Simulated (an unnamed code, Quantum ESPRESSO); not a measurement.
# AlN: heat capacity C_V against temperature, fitted and tested on a withheld row

The database entry behind the starting cell differs from later determinations by our own check (inner coordinate u about 0.002 short), so it need not match the best structure at ambient conditions.

System: AlN, 2 Al and 2 N in the cell, space group P6_3mc. Cell as run: a = 3.082, b = 3.082, c = 4.933 Å, angles 90.0, 90.0, 120.0°, 4 atoms.

Method: DFT LDA, scalar-relativistic, plane waves, PseudoDojo norm-conserving pseudopotentials (Quantum ESPRESSO 7.5). Settings shared by all rows: cutoff 84 Ry, 9×9×4 k-mesh, fixed occupations, 3×3×2 q-mesh, acoustic sum rule “crystal”, DOS mesh 17×17×9. QE PseudoDojo and the unnamed code, PAW differ by 1.6 cm⁻¹ in the root mean square and by 3.1 cm⁻¹ at most, 0.4 % of the highest mode compared (acoustic modes at Γ left out; ph.x's values are those before the sum rule). These are harmonic frequencies at zero temperature: anharmonic shifts and linewidths and thermal expansion are left out. The unnamed code's log warns that force constants on this k mesh are to be taken as unconverged, an error that the frequencies of both programs share. The cutoff lies under the value recommended for these files.

Harmonic thermodynamic functions per atom, summed over the density of states scaled to three modes an atom; melting is ignored.

Results; the value marked ? is withheld:

```
temperature (K)  heat capacity C_V (J/mol-atom/K)
              0                              0.00
             50                              0.42
            100                              2.92
            200                              9.61
            300                             14.95
            400                             18.28
            500                             20.28
            600                             21.54
            700                             22.36
            800                                 ?
            900                             23.33
           1000                             23.62
```

Fit the rows given and predict the heat capacity C_V at temperature = 800 K.

**Law.** At high temperature the harmonic heat capacity approaches 3R as C_V = 3R (1 − Θ²/20T²), a straight line in 1/T², with Θ the second-moment Debye temperature. Only rows above 0.85 × 3R are used. In symbols, C_V = c0 + c1 (10⁴/T²), with heat capacity C_V in J/mol-atom/K.

**Fit.** Least squares on 4 rows: the means are 0.017633 for 10⁴/T² and 22.7125 for the value; the sums about the means are Sxx = 1.9684e-4 and Sxy = -0.0230649. So c1 = Sxy/Sxx = -117.178 and c0 = 22.7125 − c1 × 0.017633 = 24.7787.

```
temperature (K)    10⁴/T²  computed     fit  computed − fit
            600  0.027778     21.54  21.524           0.016
            700  0.020408     22.36  22.387          -0.027
            900  0.012346     23.33  23.332          -0.002
           1000      0.01     23.62  23.607           0.013
```

The intercept, 24.78, stands against 3R = 24.94 J/(mol K). From the slope, Θ = √(−20 × 10⁴ c1 / c0) = 973 K. The 1/T⁴ term that the line leaves out flattens the slope, so this Θ is somewhat low.

**Prediction.** At temperature = 800 K, 10⁴/T² = 0.015625, so the law predicts 22.948 J/mol-atom/K. The computed value is 22.92 J/mol-atom/K, 0.028 below the prediction (0.1 % of it). The row lies between fitted rows, so this is an interpolation. The miss is 1.6 times the rms residual of the fit, 0.017.

Measured cost of this study's runs, whether or not they are used above (LDA, AlN, 4 atoms, k-mesh 9×9×4, cutoff 84 Ry), on shared hosts:

| program | run | q-mesh | hardware | wall time |
| --- | --- | --- | --- | --- |
| Quantum ESPRESSO's pw.x | SCF | – | 8 MPI ranks of Arm Neoverse V1 | 6.4 s |
| Quantum ESPRESSO's ph.x | phonons by linear response | 3×3×2 | 8 MPI ranks of Arm Neoverse V1 | 31 min |
| Quantum ESPRESSO's matdyn.x | phonon density of states | 3×3×2 | 1 thread of Arm Neoverse V1 | 23 s |

Each time is that of one step. Some steps read the files of earlier runs, which need not all be listed here.

[Host names and launcher messages were left out of these logs when they were recorded.]

[Logs are printed without paths, hosts, clocks, repeated set-up lines and the standing remarks that a program may print on its own settings, such as how far it seeks lower states.]

[Hosts, paths, dates, database ids (printed as entryN), source tags and the programs' standing remarks are cut or masked in the printed files.]
